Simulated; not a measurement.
**Charge state 0 of Br_i (9-fold void) in SrBr2 (Pnma)**

Aim: the structure, spin and electronic states of Br_i (9-fold void) in SrBr2 (Pnma) with charge 0. The model is a cell of 72 host atoms with 1 Br put in.

Program: an electronic-structure code. Level of theory: plane-wave PAW DFT, PBEsol; relaxation and single points of a defect supercell. Results are calculated unless marked as measured.

### 1. The structure

The cell holds 73 atoms: 24 Sr and 49 Br. Its edges and angles: a = 11.228 Å, b = 14.057 Å, c = 15.403 Å, α = 90.0°, β = 90.0°, γ = 90.0°. It derives from SrBr2 (space group Pnma). Nearest the centre at fractional (0.345, 0.750, 0.435): Br73 at 0.00 Å, Br48 at 3.05 Å, Br72 at 3.05 Å, Sr26 at 3.07 Å, Sr50 at 3.07 Å, Br29 at 3.09 Å, Br53 at 3.09 Å, Br57 at 3.14 Å.

Known beforehand: the electronic dielectric constant, (3.26, 3.26, 3.29), and the static one, (6.43, 6.55, 6.35), from a response run on this crystal (DFPT, PBEsol) at that run's own cell.

The cell's shortest repeat is 11.2 Å.

Spin is on, and the cell's moment is fixed at 1 μB.

### 2. Geometry, PBEsol

Each atom starts 0.05 Å or so off its site in a random direction: a symmetric start keeps its symmetry, and would miss off-centre moves and Jahn–Teller distortions. Forces are taken at one point at (¼, ¼, ¼). The electron count is odd, so at least one spin is unpaired; this run locks the moment at 1 μB.

The input, q0_M1.relax/input.yaml:

```yaml
crystal:
  lattice:
    - [11.2283681, 0.0, 0.0]
    - [0.0, 14.05668842, 0.0]
    - [0.0, 0.0, 15.40337918]
  atoms:
    - { symbol: Sr, position: [0.83182333, 0.08333333, 0.06814248] }
    - { symbol: Sr, position: [0.16817667, 0.25, 0.43185752] }
    - { symbol: Sr, position: [0.33182333, 0.08333333, 0.18185752] }
    - { symbol: Sr, position: [0.66817667, 0.25, 0.31814248] }
    - { symbol: Br, position: [0.39045606, 0.25, 0.3088114] }
    - { symbol: Br, position: [0.60954394, 0.08333333, 0.1911886] }
    - { symbol: Br, position: [0.12491414, 0.08333333, 0.3099641] }
    - { symbol: Br, position: [0.10954394, 0.08333333, 0.0588114] }
    - { symbol: Br, position: [0.62491414, 0.08333333, 0.4400359] }
    - { symbol: Br, position: [0.87508586, 0.25, 0.1900359] }
    - { symbol: Br, position: [0.89045606, 0.25, 0.4411886] }
    - { symbol: Br, position: [0.37508586, 0.25, 0.0599641] }
    - { symbol: Sr, position: [0.83182333, 0.08333333, 0.56814248] }
    - { symbol: Sr, position: [0.16817667, 0.25, 0.93185752] }
    - { symbol: Sr, position: [0.33182333, 0.08333333, 0.68185752] }
    - { symbol: Sr, position: [0.66817667, 0.25, 0.81814248] }
    - { symbol: Br, position: [0.39045606, 0.25, 0.8088114] }
    - { symbol: Br, position: [0.60954394, 0.08333333, 0.6911886] }
    - { symbol: Br, position: [0.12491414, 0.08333333, 0.8099641] }
    - { symbol: Br, position: [0.10954394, 0.08333333, 0.5588114] }
    - { symbol: Br, position: [0.62491414, 0.08333333, 0.9400359] }
    - { symbol: Br, position: [0.87508586, 0.25, 0.6900359] }
    - { symbol: Br, position: [0.89045606, 0.25, 0.9411886] }
    - { symbol: Br, position: [0.37508586, 0.25, 0.5599641] }
    - { symbol: Sr, position: [0.83182333, 0.41666667, 0.06814248] }
    - { symbol: Sr, position: [0.16817667, 0.58333333, 0.43185752] }
    - { symbol: Sr, position: [0.33182333, 0.41666667, 0.18185752] }
    - { symbol: Sr, position: [0.66817667, 0.58333333, 0.31814248] }
    - { symbol: Br, position: [0.39045606, 0.58333333, 0.3088114] }
    - { symbol: Br, position: [0.60954394, 0.41666667, 0.1911886] }
    - { symbol: Br, position: [0.12491414, 0.41666667, 0.3099641] }
    - { symbol: Br, position: [0.10954394, 0.41666667, 0.0588114] }
    - { symbol: Br, position: [0.62491414, 0.41666667, 0.4400359] }
    - { symbol: Br, position: [0.87508586, 0.58333333, 0.1900359] }
    - { symbol: Br, position: [0.89045606, 0.58333333, 0.4411886] }
    - { symbol: Br, position: [0.37508586, 0.58333333, 0.0599641] }
    - { symbol: Sr, position: [0.83182333, 0.41666667, 0.56814248] }
    - { symbol: Sr, position: [0.16817667, 0.58333333, 0.93185752] }
    - { symbol: Sr, position: [0.33182333, 0.41666667, 0.68185752] }
    - { symbol: Sr, position: [0.66817667, 0.58333333, 0.81814248] }
    - { symbol: Br, position: [0.39045606, 0.58333333, 0.8088114] }
    - { symbol: Br, position: [0.60954394, 0.41666667, 0.6911886] }
    - { symbol: Br, position: [0.12491414, 0.41666667, 0.8099641] }
    - { symbol: Br, position: [0.10954394, 0.41666667, 0.5588114] }
    - { symbol: Br, position: [0.62491414, 0.41666667, 0.9400359] }
    - { symbol: Br, position: [0.87508586, 0.58333333, 0.6900359] }
    - { symbol: Br, position: [0.89045606, 0.58333333, 0.9411886] }
    - { symbol: Br, position: [0.37508586, 0.58333333, 0.5599641] }
    - { symbol: Sr, position: [0.83182333, 0.75, 0.06814248] }
    - { symbol: Sr, position: [0.16817667, 0.91666667, 0.43185752] }
    - { symbol: Sr, position: [0.33182333, 0.75, 0.18185752] }
    - { symbol: Sr, position: [0.66817667, 0.91666667, 0.31814248] }
    - { symbol: Br, position: [0.39045606, 0.91666667, 0.3088114] }
    - { symbol: Br, position: [0.60954394, 0.75, 0.1911886] }
    - { symbol: Br, position: [0.12491414, 0.75, 0.3099641] }
    - { symbol: Br, position: [0.10954394, 0.75, 0.0588114] }
    - { symbol: Br, position: [0.62491414, 0.75, 0.4400359] }
    - { symbol: Br, position: [0.87508586, 0.91666667, 0.1900359] }
    - { symbol: Br, position: [0.89045606, 0.91666667, 0.4411886] }
    - { symbol: Br, position: [0.37508586, 0.91666667, 0.0599641] }
    - { symbol: Sr, position: [0.83182333, 0.75, 0.56814248] }
    - { symbol: Sr, position: [0.16817667, 0.91666667, 0.93185752] }
    - { symbol: Sr, position: [0.33182333, 0.75, 0.68185752] }
    - { symbol: Sr, position: [0.66817667, 0.91666667, 0.81814248] }
    - { symbol: Br, position: [0.39045606, 0.91666667, 0.8088114] }
    - { symbol: Br, position: [0.60954394, 0.75, 0.6911886] }
    - { symbol: Br, position: [0.12491414, 0.75, 0.8099641] }
    - { symbol: Br, position: [0.10954394, 0.75, 0.5588114] }
    - { symbol: Br, position: [0.62491414, 0.75, 0.9400359] }
    - { symbol: Br, position: [0.87508586, 0.91666667, 0.6900359] }
    - { symbol: Br, position: [0.89045606, 0.91666667, 0.9411886] }
    - { symbol: Br, position: [0.37508586, 0.91666667, 0.5599641] }
    - { symbol: Br, position: [0.345408, 0.75, 0.435456] }
  host:
    repeats: [1, 3, 2]
    atoms:
      - { symbol: Sr, position: [0.83182333, 0.25, 0.13628497] }
      - { symbol: Sr, position: [0.16817667, 0.75, 0.86371503] }
      # ... 10 more atoms of the perfect host
basis:
  ecutwfc: 420
  xc_grid: 2
hamiltonian:
  xc: pbesol
  pseudopotentials: { kind: paw, paw: { folder: soft_1 }, xc_functional: pbe }
kpoints:
  mp_grid: { grid: [1, 1, 1], shift: [0.25, 0.25, 0.25] }
magnetization:
  spin_polarized: true
  initial_magnetization: 1
  spin_locking: { lock_magnetization: hard }
scf:
  occupations: { method: fixed }
  max_iter: 60
output:
  forces: true
  charged_corrections:
    epsilon: [3.26, 3.26, 3.29]
    static_epsilon: [6.43, 6.55, 6.35]
    defect_position: [0.345408, 0.75, 0.435456]
relax:
  f_tol: 0.02
  max_steps: 80
  random_displacement: { amplitude: 0.05, seed: 41 }
checkpoint:
  write: "../q0_M1.relax.run"
  compress: false
  write_wavefunctions: true
  write_every: 100000
```

Launch:

```console
$ dft run input.yaml --threads 4 --pin off --max-ram 15073MiB --backend cpu --events-out ev --progress --plain --runs-dir out
```

Numbers of over 12 decimals in the logs are rounded to 6 here.

Log:

```text
[... repeated set-up lines and file paths are left out, and long positions are rounded to six places ...]
Engine: dft, x86_64-unknown-linux-gnu
Pseudopotentials: kind: paw
Pseudopotential: Sr, paw, valence charge 10, recommended cutoff 420 eV (normal), soft_1/Sr.paw
Pseudopotential: Br, paw, valence charge 7, recommended cutoff 420 eV (normal), soft_1/Br.paw
Functional definition: PBEsol
  exchange = pbesol_x
  correlation = pbesol_c
Crystal: 73 atoms, lattice volume = 2431.172 Å³
Basis set: ecut = 420 eV, 47533 PW (Γ), exchange–correlation on 160×192×216 points (8 copies of the dense FFT grid, shifted against one another)
Bands: 365, of which v1, the nominal top of the filled ones, is band 292 counted from 1 (291 counted from 0)
Symmetry: 1 space group operations
k-points: 1
Non-local potential: Sr, projectors of the file, l = 0: 3, l = 1: 2, l = 2: 2
Non-local potential: Br, projectors of the file, l = 0: 2, l = 1: 2, l = 2: 2
PAW form: soft (Blöchl's): semilocal exchange-correlation on the pseudo side does not see the compensation charge
PAW frozen core: Sr, regenerated for the run's functional, and the local potential with it (the file was generated under x = pbe(κ = 0.804, μ = 0.219515), c = pbe(β = 0.066725))
PAW frozen core: Br, regenerated for the run's functional, and the local potential with it (the file was generated under x = pbe(κ = 0.804, μ = 0.219515), c = pbe(β = 0.066725))
PAW one-centre angular grid: Sr, 110 points (default); XC on 64 Gauss nodes
PAW one-centre angular grid: Br, 110 points (default); XC on 64 Gauss nodes
Initial density: superposition of atomic densities (chi_scale 0.1, normalization cell, long waves kept (reshape's long-wave potential 0.19 eV rms))
Starting moments: Σ|m| = 1 μB on 73 of 73 sites
Initial wavefunctions: pseudopotential atomic-orbital guess
Functional: x = pbesol(κ = 0.804, μ = 0.123457), c = pbesol(β = 0.046)
SCF iter   1: F=—  HF=-218088.665089 eV  |F-HF|=—  |Δ(HF+E_count)|=         —  Δρ=2.00e-2 (↑1.91e-2 ↓2.00e-2)  dr2=9.88e1  dr2_m=1.20e-1  M=1.000 μB ∫|m|=1.040 μB  β_m=0.30  ethr=3.10e-3  ⟨swp⟩=11.0  Hψ=3796  notcnv=0  defer=136
preconditioner: auto → Resta (q_TF=auto, 2.150 Å⁻¹)  ε∞=5.1  [insulator: Δε(μ)=0.421 eV  Ē_g=6.424 eV  n_scr=408 (ndim 8)  ℏωp=12.9 eV  f_vac=0.013  ε∞_Penn≈5.1]
spin=Collinear: Resta preconditioning applied to the charge; magnetization (m = ρ↑ − ρ↓) channel mixes plain (no charge-response kernel on spin).
SCF iter   2: F=—  HF=-218069.121221 eV  |F-HF|=—  |Δ(HF+E_count)|=    1.95e1  Δρ=1.27e-2 (↑1.20e-2 ↓1.27e-2)  dr2=4.18e1  dr2_m=6.64e-2  M=1.000 μB ∫|m|=1.044 μB  β_m=0.56  ethr=3.10e-3  ⟨swp⟩=4.0  Hψ=1234  notcnv=0  defer=137
SCF iter   3: F=—  HF=-218053.996342 eV  |F-HF|=—  |Δ(HF+E_count)|=    1.51e1  Δρ=3.25e-3 (↑3.15e-3 ↓3.25e-3)  dr2=2.49e0  dr2_m=3.70e-3  M=1.000 μB ∫|m|=1.153 μB  β_m=0.77  ethr=3.10e-3  ⟨swp⟩=8.5  Hψ=1335  notcnv=0  defer=139
SCF iter   4: F=—  HF=-218053.681012 eV  |F-HF|=—  |Δ(HF+E_count)|=   3.15e-1  Δρ=1.62e-3 (↑1.31e-3 ↓1.62e-3)  dr2=3.47e-1  dr2_m=3.41e-3  M=1.000 μB ∫|m|=1.098 μB  β_m=0.82  ethr=4.26e-4  ⟨swp⟩=8.5  Hψ=2340  notcnv=0  defer=142
SCF iter   5: F=—  HF=-218053.689245 eV  |F-HF|=—  |Δ(HF+E_count)|=   8.23e-3  Δρ=6.46e-4 (↑4.07e-4 ↓6.46e-4)  dr2=4.72e-2  dr2_m=1.24e-3  M=1.000 μB ∫|m|=1.084 μB  β_m=0.86  ethr=5.95e-5  ⟨swp⟩=4.0  Hψ=1088  notcnv=0  defer=143
SCF iter   6: F=—  HF=-218053.707977 eV  |F-HF|=—  |Δ(HF+E_count)|=   1.87e-2  Δρ=4.02e-4 (↑1.92e-4 ↓4.02e-4)  dr2=1.30e-2  dr2_m=6.21e-4  M=1.000 μB ∫|m|=1.080 μB  β_m=0.91  ethr=8.09e-6  ⟨swp⟩=5.5  Hψ=974  notcnv=0  defer=144
SCF iter   7: F=—  HF=-218053.719468 eV  |F-HF|=—  |Δ(HF+E_count)|=   1.15e-2  Δρ=1.05e-4 (↑5.54e-5 ↓1.05e-4)  dr2=9.04e-4  dr2_m=3.66e-5  M=1.000 μB ∫|m|=1.079 μB  β_m=0.92  ethr=2.23e-6  ⟨swp⟩=5.0  Hψ=995  notcnv=0  defer=144
SCF iter   8: F=—  HF=-218053.721620 eV  |F-HF|=—  |Δ(HF+E_count)|=   2.15e-3  Δρ=3.61e-5 (↑2.28e-5 ↓3.61e-5)  dr2=1.26e-4  dr2_m=3.57e-6  M=1.000 μB ∫|m|=1.079 μB  β_m=0.96  ethr=1.55e-7  ⟨swp⟩=2.0  Hψ=1125  notcnv=0  defer=143
SCF iter   9: F=—  HF=-218053.721926 eV  |F-HF|=—  |Δ(HF+E_count)|=   3.06e-4  Δρ=1.65e-5 (↑8.21e-6 ↓1.65e-5)  dr2=1.94e-5  dr2_m=1.02e-6  M=1.000 μB ∫|m|=1.079 μB  β_m=0.96  ethr=2.17e-8  ⟨swp⟩=2.0  Hψ=1084  notcnv=0  defer=143
SCF iter  10: F=—  HF=-218053.721950 eV  |F-HF|=—  |Δ(HF+E_count)|=   2.33e-5  Δρ=4.49e-6 (↑2.66e-6 ↓4.49e-6)  dr2=1.61e-6  dr2_m=5.88e-8  M=1.000 μB ∫|m|=1.079 μB  β_m=0.98  ethr=1.72e-9  ⟨swp⟩=4.0  Hψ=2197  notcnv=0
SCF iter  11: F=-218053.721952 eV  HF=-218053.721951 eV  |F-HF|=1.69e-7  |Δ(HF+E_count)|=   1.76e-6  Δρ=1.28e-6 (↑9.40e-7 ↓1.28e-6)  dr2=1.96e-7  dr2_m=3.21e-9  M=1.000 μB ∫|m|=1.079 μB  ethr=2.76e-10  ⟨swp⟩=3.0  Hψ=1672  notcnv=0
SCF 1 converged in 11 iterations: F = -218053.721952 eV  dr2 = 1.96e-7
  greatest PAW one-centre occupation: 0.986 electrons in one spin orbital (limit 2), on the Sr atom at site 38 (counted from 0), in its partial waves of l = 0
relax step   1: F+E_penalty+E_count = -218053.72195152 eV  Δ(F+E_penalty+E_count) = +0.000e0 eV  max|allowed force component| = 6.860e-1 eV/Å  Δτ_max = 0.0000 Å  (11 SCF iters, dr2 threshold 1.00e-5 eV, accepted)
[... the SCF cycles and remarks between the steps are left out from here to the last step ...]
relax step   2: F+E_penalty+E_count = -218054.36854946 eV  Δ(F+E_penalty+E_count) = -6.466e-1 eV  max|allowed force component| = 2.691e-1 eV/Å  Δτ_max = 0.1975 Å  (7 SCF iters, dr2 threshold 2.94e-5 eV, accepted)
relax step   3: F+E_penalty+E_count = -218054.44382435 eV  Δ(F+E_penalty+E_count) = -7.527e-2 eV  max|allowed force component| = 1.969e-1 eV/Å  Δτ_max = 0.0755 Å  (7 SCF iters, dr2 threshold 4.53e-6 eV, accepted)
relax step   4: F+E_penalty+E_count = -218054.47343612 eV  Δ(F+E_penalty+E_count) = -2.961e-2 eV  max|allowed force component| = 9.496e-2 eV/Å  Δτ_max = 0.0978 Å  (7 SCF iters, dr2 threshold 5.97e-6 eV, accepted)
relax step   5: F+E_penalty+E_count = -218054.47478211 eV  Δ(F+E_penalty+E_count) = -1.346e-3 eV  max|allowed force component| = 1.736e-1 eV/Å  Δτ_max = 0.2000 Å  (7 SCF iters, dr2 threshold 2.10e-6 eV, accepted)
relax step   6: F+E_penalty+E_count = -218054.48870250 eV  Δ(F+E_penalty+E_count) = -1.392e-2 eV  max|allowed force component| = 4.049e-2 eV/Å  Δτ_max = 0.0699 Å  (6 SCF iters, dr2 threshold 7.01e-6 eV, accepted)
SCF iter   1: F=—  HF=-218054.490236 eV  |F-HF|=—  |Δ(HF+E_count)|=         —  Δρ=2.58e-4 (↑1.40e-4 ↓2.58e-4)  dr2=4.32e-3  dr2_m=3.72e-4  M=1.000 μB ∫|m|=1.076 μB  β_m=0.30  ethr=6.32e-6  ⟨swp⟩=6.0  Hψ=1886  notcnv=0  defer=143
SCF iter   2: F=—  HF=-218054.489617 eV  |F-HF|=—  |Δ(HF+E_count)|=   6.19e-4  Δρ=1.75e-4 (↑9.66e-5 ↓1.75e-4)  dr2=1.55e-3  dr2_m=1.88e-4  M=1.000 μB ∫|m|=1.076 μB  β_m=0.54  ethr=7.40e-7  ⟨swp⟩=2.0  Hψ=1122  notcnv=0  defer=143
SCF iter   3: F=—  HF=-218054.489442 eV  |F-HF|=—  |Δ(HF+E_count)|=   1.75e-4  Δρ=3.96e-5 (↑2.63e-5 ↓3.96e-5)  dr2=4.52e-5  dr2_m=1.20e-5  M=1.000 μB ∫|m|=1.076 μB  β_m=0.62  ethr=2.65e-7  ⟨swp⟩=2.0  Hψ=1131  notcnv=0  defer=143
SCF iter   4: F=—  HF=-218054.489869 eV  |F-HF|=—  |Δ(HF+E_count)|=   4.27e-4  Δρ=1.10e-5 (↑8.97e-6 ↓1.10e-5)  dr2=5.20e-6  dr2_m=1.10e-6  M=1.000 μB ∫|m|=1.076 μB  β_m=0.70  ethr=7.75e-9  ⟨swp⟩=2.5  Hψ=1325  notcnv=0  defer=143
SCF iter   5: F=—  HF=-218054.489872 eV  |F-HF|=—  |Δ(HF+E_count)|=   3.93e-6  Δρ=2.09e-6 (↑2.03e-6 ↓2.09e-6)  dr2=3.62e-7  dr2_m=1.84e-8  M=1.000 μB ∫|m|=1.076 μB  β_m=0.80  ethr=8.93e-10  ⟨swp⟩=2.5  Hψ=1179  notcnv=0  defer=143
iter 6 did not close the SCF: its close was put off for a magnetic moment that had not settled (scf_convergence_deferred on its scf_iter line)
SCF iter   6: F=-218054.489873 eV  HF=-218054.489873 eV  |F-HF|=3.96e-8  |Δ(HF+E_count)|=   2.75e-7  Δρ=7.49e-7 (↑5.96e-7 ↓7.49e-7)  dr2=6.45e-8  dr2_m=1.55e-9  M=1.000 μB ∫|m|=1.076 μB  β_m=0.83  ethr=1.72e-11  ⟨swp⟩=5.0  Hψ=2732  notcnv=0
SCF iter   7: F=-218054.489873 eV  HF=-218054.489873 eV  |F-HF|=6.26e-9  |Δ(HF+E_count)|=   5.97e-8  Δρ=1.88e-7 (↑1.70e-7 ↓1.88e-7)  dr2=4.97e-9  dr2_m=9.53e-11  M=1.000 μB ∫|m|=1.076 μB  ethr=1.11e-11  ⟨swp⟩=2.0  Hψ=2159  notcnv=0
SCF 7 converged in 7 iterations: F = -218054.489873 eV  dr2 = 4.97e-9
relax step   7: F+E_penalty+E_count = -218054.48987278 eV  Δ(F+E_penalty+E_count) = -1.170e-3 eV  max|allowed force component| = 1.575e-2 eV/Å  Δτ_max = 0.0249 Å  (7 SCF iters, accepted)
NSCF: frozen V_eff on 1 k-points
the band table was solved once a step of the walk had ended and its energy, with any forces and stress, was formed, with the checks that follow a solve (3924 applications of the Hamiltonian). They found nothing against the state; [...]
SCF converged after 7 iterations
Stability checked in part: among states of this total moment the steps that led to this state did not find it unstable. No probe was made; neither looks for a lower state of another moment (fixed_total_moment; see scf.lower_state_search)
Magnetization: 1.0000 μB (292.0000 up, 291.0000 down)
Absolute magnetization: 1.0605 μB (∫|ρ↑−ρ↓|, with the PAW one-centre terms)
Spin contamination: 0.0014 ħ² per cell (⟨S²⟩ above its minimum at these occupations)
Per-site moments (μB) at R_I (Å): [(0.00027861, 1.255420), (2.278262625767373e-6, 1.250169), (2.656290135417104e-6, 1.219187), [... 70 left out ...]
Free energy (F): -218054.489873 eV
Harris-Foulkes:  -218054.489873 eV  (|F-HF|=6.26e-9)
Internal energy: -218054.489873 eV  (E = F + TS)
E sigma→0 (E₀):  -218054.489873 eV
Fermi energy:    3.230597 (↑ 3.230597, ↓ 3.108885) eV
--- Per-component energies (eV) ---
  E_band       = -3680.998283
  E_kinetic    = 12073.033799
  E_local      = -28671.859338  (includes V_loc(G=0)·N_el)
  E_nonlocal   = 8167.229494
  E_hartree    = 7581.231548
  E_xc         = -13751.262690
  E_vxc        = -9110.799453  (∫ρ·V_xc dr)
  E_paw        = -174541.523736  (= ΣΔE_a)
  E_vpaw       = -1301.065562  (= ΣTr[D̂ρ^β])
  E_aug_tail   = -0.000402  (compensation charges beyond the density's cutoff)
  E_ewald      = -28919.084173
  E_core_change = 7.745625  (= ΣΔE_core)
  E_smearing   = -0.000000  (= −TS)
  E_closure    = 0.000000  (closes the sum)
  Σ components = -218054.489873   (vs F -218054.489873, Δ=0.00e0)
--- Forces (eV/Å), atoms counted from 1 ---
  atom   1  Sr    -0.00085911     0.00018436    -0.00112777
  atom   2  Sr     0.00174423     0.00059097     0.00055793
  [... 23 atoms left out ...]
  atom  26  Sr     0.00117632    -0.01152896     0.00685861
  [... 2 atoms left out ...]
  atom  29  Br    -0.00307869    -0.00188765     0.00094723
  [... 18 atoms left out ...]
  atom  48  Br    -0.00534989    -0.00451468     0.00443631
  [... 1 atom left out ...]
  atom  50  Sr     0.00153971     0.00638851     0.00192948
  [... 2 atoms left out ...]
  atom  53  Br    -0.00474762     0.00446488    -0.00320278
  [... 1 atom left out ...]
  atom  55  Br     0.00087958     0.00087635     0.00177437
  [... 1 atom left out ...]
  atom  57  Br    -0.01209341    -0.00043595     0.00059286
  [... 10 atoms left out ...]
  atom  68  Br     0.00435756    -0.00029214    -0.00022308
  [... 3 atoms left out ...]
  atom  72  Br    -0.00206508    -0.00288867    -0.00105783
  atom  73  Br     0.01574570     0.00881753    -0.00945851
  max |Σ_I F_I| component: 1.84e-5 eV/Å
--- Band table (eV) ---
  k-point 0 ↑: bands = ["-30.3985", "-30.2524", "-30.2511", "-30.2489", [... 357 left out ...] "9.6270", "9.6490", "9.6641", "9.6712"]
  k-point 0 ↓: bands = ["-30.3990", "-30.2524", "-30.2511", "-30.2490", [... 357 left out ...] "9.6289", "9.6515", "9.6664", "9.6728"]
--- Relaxed structure (7 steps of the walk, 7 accepted, 0 SCFs on fresh bases) ---
  F+E_penalty+E_count = -218054.48987278 eV   max|allowed force component| = 1.575e-2 eV/Å
  atoms:
    - { symbol: Sr, position: [0.832902, 0.084241, 0.068640] }
    - { symbol: Sr, position: [0.169620, 0.250384, 0.430785] }
    [... 23 atoms left out ...]
    - { symbol: Sr, position: [0.171014, 0.579564, 0.436224] }
    [... 2 atoms left out ...]
    - { symbol: Br, position: [0.395867, 0.561334, 0.301791] }
    [... 18 atoms left out ...]
    - { symbol: Br, position: [0.377555, 0.577930, 0.566706] }
    [... 1 atom left out ...]
    - { symbol: Sr, position: [0.171191, 0.921234, 0.436555] }
    [... 2 atoms left out ...]
    - { symbol: Br, position: [0.395920, 0.939136, 0.302080] }
    [... 1 atom left out ...]
    - { symbol: Br, position: [0.115323, 0.750558, 0.306171] }
    [... 1 atom left out ...]
    - { symbol: Br, position: [0.624562, 0.750356, 0.439660] }
    [... 10 atoms left out ...]
    - { symbol: Br, position: [0.101810, 0.750440, 0.564906] }
    [... 3 atoms left out ...]
    - { symbol: Br, position: [0.377547, 0.923298, 0.566900] }
    - { symbol: Br, position: [0.332982, 0.750114, 0.412039] }
```

Run time: 7.9 min. Hardware: 4 threads of Intel Xeon Platinum 8259CL at 2.50GHz (Skylake/Cascade Lake), shared host; peak memory 8.2 GiB.

The steps of the relaxation:

```csv
step,energy less that of the first step (eV),largest force component (eV/Å)
1,0.0000,0.6860
2,-0.6466,0.2691
3,-0.7219,0.1969
4,-0.7515,0.0950
5,-0.7528,0.1736
6,-0.7668,0.0405
7,-0.7679,0.0157
```

The atoms that moved most (Å, from the sites as typed, ahead of the random displacement, the mean shift of all atoms taken out):

```csv
atom,dx,dy,dz,length
Br73,-0.140,-0.004,-0.368,0.394
Br29,0.060,-0.315,-0.116,0.341
Br53,0.061,0.310,-0.111,0.335
Br72,0.027,0.088,0.099,0.135
Br12,0.038,-0.003,-0.127,0.132
Sr51,0.083,-0.002,0.100,0.130
Br48,0.027,-0.081,0.096,0.129
Br55,-0.109,0.002,-0.066,0.127
```

The largest force component ends at 0.0157 eV/Å, within the tolerance of 0.02 eV/Å. The energy fell by 0.77 eV, counted from the randomly displaced start.

Neighbours of Br73 at the end:

```csv
atom,distance (Å)
Br55,2.938
Sr26,3.032
Sr50,3.038
Br29,3.229
Br53,3.229
Br57,3.301
Br48,3.433
Sr51,3.439
Br72,3.445
```

(Part 1 of 2 ends here.)

[Logs are printed without paths, hosts, clocks, repeated set-up lines and the standing remarks that a program may print on its own settings, such as how far it seeks lower states.]

[Hosts, paths, dates, database ids (printed as entryN), source tags and the programs' standing remarks are cut or masked in the printed files.]

[A defect's name tells the site on which it was built; relaxed atoms can leave that site.]

[For some hosts the program warned that the k-mesh of the response run may be too coarse for force constants and the static dielectric constant; such warnings are not shown here.]
